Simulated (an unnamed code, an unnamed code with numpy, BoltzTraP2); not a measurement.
## NaH: |S| of electrons against n = N_ionised, fitted and tested on a withheld row

System: NaH, 1 Na and 1 H in the cell, space group Fm-3m. Cell as run: a = 3.388, b = 3.388, c = 3.388 Å, angles 60.0, 60.0, 60.0°, 2 atoms. From the study “NaH: polar coupling, polarons and model mobilities”.

Method: DFT PBEsol, scalar-relativistic, plane waves, PAW (unnamed code). Settings shared by all rows: cutoff 420 eV. The relaxation-time mobilities include in-scattering, computed again from the inputs after a first pass without it. The continuum model cannot tell whether a carrier traps itself on a few atoms, as holes do in many halides and oxides. Two models stand side by side: the polaron model dresses the carrier and counts polar modes alone, while the relaxation-time model keeps the bare mass and adds acoustic and impurity scattering, so their mobilities need not agree. Hellwarth's formula also reads low where kT is well under the phonon energy, by about 3kT/2ħω. These are closed-form models on parabolic, isotropic bands, good for trends.

Parabolic valleys; elastic rates added, polar scattering with in-scattering (Rode's ladder).

The table, with one value held back:

```
n = N_ionised (cm⁻³)  |S| of electrons (μV/K)
            1.000e15                     1102
            1.000e16                        ?
            1.000e17                      715
            1.000e18                      530
            1.000e19                      337
            1.000e20                      137
```

Q: What |S| of electrons should the row at n = N_ionised = 1.000e16 cm⁻³ hold? Fit a suitable law to the other rows.

**Law.** For a non-degenerate semiconductor the Seebeck coefficient moves by (k/e) ln 10 = 198 μV/K for each decade of carriers, a straight line in log10 n. Only rows with |S| over 200 μV/K (a picked bound, near the onset of degeneracy) and past any maximum of |S| are used. In symbols, S = c0 + c1 log10 n, with |S| of electrons in μV/K.

**Fit.** Least squares on 4 rows: the means are 17.25 for log10 n and 671 for the value; the sums about the means are Sxx = 8.75 and Sxy = -1671. So c1 = Sxy/Sxx = -190.97 and c0 = 671 − c1 × 17.25 = 3965.26.

```csv
n = N_ionised (cm⁻³),log10 n,computed,fit,computed − fit
1.000e15,15,1102,1100.7,1.3
1.000e17,17,715,718.8,-3.8
1.000e18,18,530,527.8,2.2
1.000e19,19,337,336.8,0.2
```

The slope is -191 μV/K a decade, 96 % of the non-degenerate 198.

**Prediction.** At n = N_ionised = 1.000e16 cm⁻³, log10 n = 16, so the law predicts 909.7 μV/K. The computed value is 906 μV/K, 3.7 below the prediction (0.4 % of it). The row lies between fitted rows, so this is an interpolation. The miss is 1.6 times the rms residual of the fit, 2.3.

Wall times in the study that this comes from, which may hold more runs than are used here (PBEsol, NaH, 2 atoms), all on 2 threads of Arm Neoverse V2, shared host:

| program | run | k-mesh | cutoff | dense mesh | runs | wall time |
| --- | --- | --- | --- | --- | --- | --- |
| unnamed code | SCF | 6×6×6 | 420 eV | – | 1 | 0.29 s |
| unnamed code | cell relaxation | 8×8×8 | 420 eV | – | 2 | 0.67 to 1.3 s each |
| unnamed code | SCF, dense-mesh levels and bands, from a saved state | 8×8×8 | 420 eV | 24×24×24 | 1 | 1.9 s |
| unnamed code | SCF and states at listed k-points, from a saved state | 8×8×8 | 420 eV | – | 1 | 0.94 s |
| BoltzTraP2 | BoltzTraP2 interpolation and integration | – | – | 24×24×24 | 2 | 5.7 to 7.5 s each |
| unnamed code | SCF and states at listed k-points | 6×6×6 | 420 eV | – | 6 | 0.41 to 0.52 s each |
| unnamed code | DFPT phonons | 8×8×8 | 420 eV | – | 1 | 6 s |
| unnamed code | SCF | 8×8×8 | 1197.3 eV | – | 1 | 0.86 s |
| unnamed code | SCF, dense-mesh levels and bands, from a saved state | 8×8×8 | 1197.3 eV | 24×24×24 | 1 | 7 s |
| unnamed code | SCF and states at listed k-points, from a saved state | 8×8×8 | 1197.3 eV | – | 1 | 2.9 s |

[Launcher and loader lines and one remark on files are left out of these logs.]

[Logs are printed without paths, hosts, clocks, repeated set-up lines and the standing remarks that a program may print on its own settings, such as how far it seeks lower states.]

[Hosts, paths, dates, database ids (printed as entryN), source tags and the programs' standing remarks are cut or masked in the printed files.]
